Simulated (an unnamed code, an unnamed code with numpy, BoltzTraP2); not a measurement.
# Carriers in Ga2O3, part 4 of 4

How do electrons and holes move in Ga2O3? Find the band edges, their curvature and the transport coefficients against doping.

unnamed code; DFT LDA, scalar-relativistic, plane waves, PAW.

So far, gap (eV): step 7 (curvature at the band edges) 2.32.

## Step 9: The same bands in BoltzTraP2 (continued)

Resolved: 1.6 or more steps of the interpolation mesh to the thermal or Fermi wavevector, and some 400 points in the thermal shell; interpolated between the rows of .condtens and .halltens to the stated doping. Transport, by row, the first 40 of 48 rows:

```csv
T (K),"doping (cm^-3, + holes)",mu - E_VBM (eV),S x (uV/K),S y (uV/K),S z (uV/K),sigma/tau x (1/(Ω m s)),sigma/tau y (1/(Ω m s)),sigma/tau z (1/(Ω m s)),kappa_e/tau x (W/(m K s)),kappa_e/tau y (W/(m K s)),kappa_e/tau z (W/(m K s)),"R_H xyz, B along z (cm³/C)",resolved by the mesh
200,-1.00e21,3.393,0,-1,5.9,6.30e19,6.24e19,6.36e19,3.13e14,2.77e14,2.95e14,-0.00626,no
200,-3.00e20,2.896,0.2,-26.2,-22.8,2.18e19,2.42e19,2.47e19,1.31e14,9.64e13,1.07e14,-0.0207,no
200,-1.00e20,2.622,9.7,35.4,25.2,1.10e19,8.28e18,1.11e19,3.30e13,3.82e13,4.16e13,-0.0712,no
200,-3.00e19,2.467,-27.2,-20.8,7.4,2.87e18,2.45e18,2.94e18,1.46e13,1.52e13,1.46e13,-0.273,no
200,-1.00e19,2.396,-94.1,-70.6,-93.2,1.12e18,1.35e18,1.67e18,5.01e12,5.10e12,4.80e12,-0.527,no
200,-1.00e18,2.322,-242.2,-353.4,-392.6,1.18e17,8.19e16,7.15e16,5.07e11,1.35e11,1.39e11,-9.19,no
200,1.00e18,0.0973,712.5,697.9,756.5,8.98e15,4.59e15,1.14e16,3.16e10,1.76e10,3.69e10,6.11,yes
200,1.00e19,0.0574,514.4,500.1,558.2,8.98e16,4.58e16,1.14e17,3.17e11,1.76e11,3.71e11,0.611,yes
200,3.00e19,0.0381,420.3,406.6,463.5,2.69e17,1.37e17,3.45e17,9.52e11,5.27e11,1.11e12,0.204,yes
200,1.00e20,0.0161,318.4,306.7,359.7,8.96e17,4.48e17,1.18e18,3.18e12,1.74e12,3.71e12,0.0615,yes
200,3.00e20,-0.0063,229.1,221.8,264,2.67e18,1.29e18,3.76e18,9.56e12,5.09e12,1.12e13,0.0208,yes
200,1.00e21,-0.0372,141.5,142.6,152.2,8.53e18,3.92e18,1.41e19,3.14e13,1.56e13,4.09e13,0.00661,yes
400,-1.00e21,3.394,-9.2,-0.7,0.4,6.28e19,6.04e19,6.22e19,5.98e14,6.17e14,6.07e14,-0.00651,no
400,-3.00e20,2.893,-24.2,-35.3,-24.2,2.41e19,2.29e19,2.37e19,2.45e14,2.35e14,2.37e14,-0.0218,no
400,-1.00e20,2.624,-41.8,-30.4,-23,9.48e18,8.56e18,1.00e19,8.64e13,9.63e13,9.41e13,-0.068,no
400,-3.00e19,2.463,-92.9,-97.2,-83.2,3.00e18,2.88e18,3.15e18,2.77e13,2.96e13,3.49e13,-0.226,no
400,-1.00e19,2.381,-158.8,-147.7,-148.6,1.08e18,1.15e18,1.34e18,8.59e12,8.82e12,8.61e12,-0.603,no
400,-1.00e18,2.279,-337.4,-353.3,-366.8,1.14e17,1.12e17,1.21e17,8.67e11,6.46e11,6.00e11,-6.37,no
400,1.00e18,0.2378,797.3,797.5,808.3,7.48e15,3.55e15,1.16e16,3.96e10,2.06e10,5.49e10,7.34,yes
400,1.00e19,0.1584,599,599.3,609.9,7.48e16,3.55e16,1.16e17,3.97e11,2.07e11,5.51e11,0.734,yes
400,3.00e19,0.1203,504.5,504.9,515.2,2.24e17,1.06e17,3.47e17,1.19e12,6.20e11,1.65e12,0.245,yes
400,1.00e20,0.0781,401.2,401.9,411.4,7.44e17,3.52e17,1.16e18,3.96e12,2.06e12,5.53e12,0.0738,yes
400,3.00e20,0.0383,308,309.3,316.4,2.20e18,1.04e18,3.46e18,1.18e13,6.09e12,1.67e13,0.0249,yes
400,1.00e21,-0.0097,208.6,211.5,212.5,7.05e18,3.30e18,1.13e19,3.83e13,1.95e13,5.70e13,0.00779,yes
600,-1.00e21,3.393,-18.4,-13,-12.8,6.23e19,6.13e19,6.22e19,9.02e14,9.42e14,9.28e14,-0.0064,yes
600,-3.00e20,2.888,-38.5,-43,-35.7,2.43e19,2.34e19,2.38e19,3.48e14,3.51e14,3.53e14,-0.0213,no
600,-1.00e20,2.619,-69.8,-67.8,-60.4,9.32e18,8.95e18,9.84e18,1.26e14,1.33e14,1.36e14,-0.0644,no
600,-3.00e19,2.451,-132.5,-133,-127.9,3.00e18,2.99e18,3.27e18,3.84e13,3.84e13,4.37e13,-0.213,no
600,-1.00e19,2.357,-207.2,-202.8,-199.4,1.05e18,1.07e18,1.21e18,1.24e13,1.27e13,1.35e13,-0.626,no
600,-1.00e18,2.219,-394.6,-396.3,-398.5,1.08e17,1.09e17,1.21e17,1.23e12,1.15e12,1.16e12,-6.29,no
600,1.00e18,0.3907,831.5,838.7,835.1,6.46e15,3.08e15,1.03e16,4.00e10,2.36e10,6.01e10,8.38,yes
600,1.00e19,0.2715,633.2,640.4,636.7,6.46e16,3.08e16,1.03e17,4.03e11,2.38e11,6.04e11,0.838,yes
600,3.00e19,0.2146,538.6,545.9,542,1.94e17,9.23e16,3.08e17,1.21e12,7.14e11,1.81e12,0.28,yes
600,1.00e20,0.1517,434.9,442.3,438.2,6.44e17,3.07e17,1.03e18,4.03e12,2.38e12,6.05e12,0.0841,yes
600,3.00e20,0.0932,340.5,348.3,343.3,1.92e18,9.12e17,3.06e18,1.20e13,7.13e12,1.82e13,0.0283,yes
600,1.00e21,0.0251,237.5,246.3,238.9,6.19e18,2.95e18,9.96e18,3.97e13,2.36e13,6.10e13,0.00873,yes
800,-1.00e21,3.39,-25.8,-24.2,-25.5,6.21e19,6.20e19,6.24e19,1.20e15,1.23e15,1.24e15,-0.00631,yes
800,-3.00e20,2.882,-51.5,-53.3,-48.5,2.42e19,2.36e19,2.39e19,4.49e14,4.49e14,4.55e14,-0.021,no
800,-1.00e20,2.61,-92.5,-92,-86,9.19e18,9.01e18,9.67e18,1.61e14,1.63e14,1.69e14,-0.0632,no
800,-3.00e19,2.433,-164,-162.5,-158.6,2.96e18,2.96e18,3.23e18,4.82e13,4.80e13,5.20e13,-0.211,no
```

Where its mesh resolves the carriers it lies within 6 µV/K of the own sums, in the mean over directions.

## Step 10: Transport again, with the gap or the interpolation changed

A gap that is too small overstates the minority carriers when hot, so the conduction bands are shifted up rigidly.

This step: DFT LDA, scalar-relativistic, plane waves, PAW (unnamed code with numpy post-processing).

This step gave:

```yaml
gap_used: 4.61 eV
```

Mean of the diagonal. The Seebeck coefficient by n-type doping:

```csv
n-type doping (cm^-3),300 K (μV/K),600 K (μV/K),900 K (μV/K)
1.0e17,-,-593,-649
1.0e18,-,-395,-451
3.0e18,-,-303,-358
1.0e19,-,-206,-258
3.0e19,-,-130,-175
1.0e20,-35.3,-69.6,-101
3.0e20,-18.5,-38,-56.8
1.0e21,-7.1,-20.5,-
```

Mean of the diagonal. Table of Seebeck coefficient by p-type doping:

```csv
p-type doping (cm^-3),300 K (μV/K),600 K (μV/K),900 K (μV/K)
1.0e17,969,1034,1061
1.0e18,770,836,863
3.0e18,676,741,768
1.0e19,572,637,664
3.0e19,478,542,570
1.0e20,375,439,466
3.0e20,282,344,371
1.0e21,186,241,267
```

Settings: bands on 10×10×6 points, 947 star functions (5 a point), sums on 70×70×33; conduction bands shifted by 2.29 eV, to a gap of 4.61 eV (a typed value near the measured gaps).

For p-type 1e18 cm⁻³ at 900 K the Seebeck coefficient goes from 863 to 863 µV/K.

## Step 11: What came out

```
gap                                                      : 2.325 eV, indirect
valence-band maximum                                     : k = (-0.55, -0.45, 0.5)
conduction-band minimum                                  : Γ
electron masses (mₑ)                                     : 0.229, 0.239, 0.25
hole masses (mₑ)                                         : 3.32, 3.69, 5.17
hole valleys                                             : 2
Seebeck coefficient at 300 K, p-type 1e19 cm⁻³ (x, y, z) : 567, 564, 585 µV/K
```

What this shows: Ga2O3 has an indirect gap of 2.32 eV at this level, from k = (-0.55, -0.45, 0.5) to Γ, with conductivity masses of 0.24 mₑ (from the curvature) for electrons and 3.9 mₑ for holes. The conduction valley is nearly isotropic. At 1e20 cm⁻³ and 300 K the power factor over τ is larger for holes, by a factor of 9.6; equal relaxation times are assumed, which favours heavy bands. BoltzTraP2 and the finer own interpolation differ by 0 µV/K in the median over 7 shared points, 6 at most. Between 1e17 and 1e18 cm⁻³ the Seebeck coefficient of holes falls by 198 µV/K, the (k/e) ln 10 = 198 µV/K a decade of a non-degenerate gas. At 300 K and 1e18 cm⁻³ the holes give a Lorenz number of 1.50e-8 V²/K², against 1.86e-8 for one parabolic band: bands that are flat along one direction or narrow against kT pull it down (1.49e-8 in two dimensions). Semilocal functionals usually give gaps that are too small, and light masses that are too light along with them. Spin–orbit coupling is left out, which can shift and split bands of the heavier elements. The cell is held at the given size, where this functional leaves a pressure of -3.8 GPa; gaps, masses and elastic constants belong to that cell. Heavy hole masses rest on level differences of a few meV, which the changing plane-wave count disturbs at this cutoff; they can be off by a quarter.

Comparison with the measured values:

```
                                       quantity  measured              LDA
                      band gap (least gap) (eV)      4.52  2.32 (-2.20 eV)
effective mass (band mass at the minimum) (m_e)      0.28   0.24 (-14.6 %)
```

Measured values from arxiv:1511.02601 (2015) and arxiv:1908.09569 (2019).

**Verdict.** The band gap is off by -2.20 eV: a clear miss. Local and semilocal functionals usually give gaps below the measured ones. An optical gap can lie under the band gap by the exciton's binding. Zero-point and thermal motion shift the measured gap. The effective mass is off by -14.6 %: fair agreement.

Measured cost of this study's runs, whether or not they are used above (LDA, Ga2O3, 10 atoms, dense mesh 10×10×6), all on 4 threads of Intel Xeon at 2.50GHz (Skylake/Cascade Lake), shared host:

| program | run | k-mesh | cutoff | wall time |
| --- | --- | --- | --- | --- |
| unnamed code | SCF, dense-mesh levels and bands, from a saved state | 10×10×6 | 420 eV | 44 s |
| BoltzTraP2 | BoltzTraP2 interpolation and integration | – | – | 13 s |

Each time is that of one step. Some steps read the files of earlier runs, which need not all be listed here.

[Launcher and loader lines and one remark on files are left out of these logs.]

[Logs are printed without paths, hosts, clocks, repeated set-up lines and the standing remarks that a program may print on its own settings, such as how far it seeks lower states.]

[Hosts, paths, dates, database ids (printed as entryN), source tags and the programs' standing remarks are cut or masked in the printed files.]
